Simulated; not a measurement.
# Calculated records

**Vibrations at B_C-B_C in C (Fd-3m)**

The cell holds 216 atoms: 214 C and 2 B. Cell: a = 10.595 Å, b = 10.595 Å, c = 10.595 Å, α = 90.0°, β = 90.0°, γ = 90.0°. It derives from C (space group Fd-3m). Nearest the centre at fractional (0.375, 0.375, 0.375): B109 at 0.93 Å, B105 at 0.94 Å, C106 at 1.95 Å, C107 at 1.95 Å, C108 at 1.95 Å, C16 at 1.96 Å, C31 at 1.96 Å, C78 at 1.96 Å.

* method: plane-wave PAW DFT, LDA; finite-displacement force constants among the atoms nearest to a defect, the others at rest
* program: unnamed code
* settings: cutoff 420 eV, 1×1×1 k-mesh, smearing width 0.01 eV, host energy dense -242.993 eV/atom, host miss at planned k 0.00851515 eV/atom, planned k 1x1x1 Gamma-centred, sites displaced 14, cell from the host's, relaxed in a run of its own
* cost: 1 run, 13 min in all on 4 threads of Arm Neoverse V1, shared host (the runs of this entry)
* notes: One k-point samples the zone, so gaps and level spacings can miss the band edges. The program’s warnings: structure snapped to symmetry. Against the measured 455 cm⁻¹ (arxiv:1709.07611), the nearest computed mode is 585 cm⁻¹: 130 cm⁻¹ too high (29 %). Limits: harmonic modes at zero temperature, the far atoms held, one cell of 216 atoms sampled at the zone centre, and LDA’s own bond lengths, which move frequencies by a few per cent.
* atoms displaced: 14
* highest modes: 1327, 1327, 1272, 1269 cm⁻¹
* highest mode lies on: 2 B atoms, share 0.47
* frequencies (LDA), computed and measured: 585 and 455 cm⁻¹

The highest mode among the displaced atoms lies at 1327 cm⁻¹, with a share of 0.47 on 2 B atoms. In the relaxed cell the nearest neighbours of B109 are C107 at 1.53 Å, C108 at 1.53 Å and C106 at 1.53 Å.

[Hosts, paths, dates, database ids (printed as entryN), source tags and the programs' standing remarks are cut or masked in the printed files.]
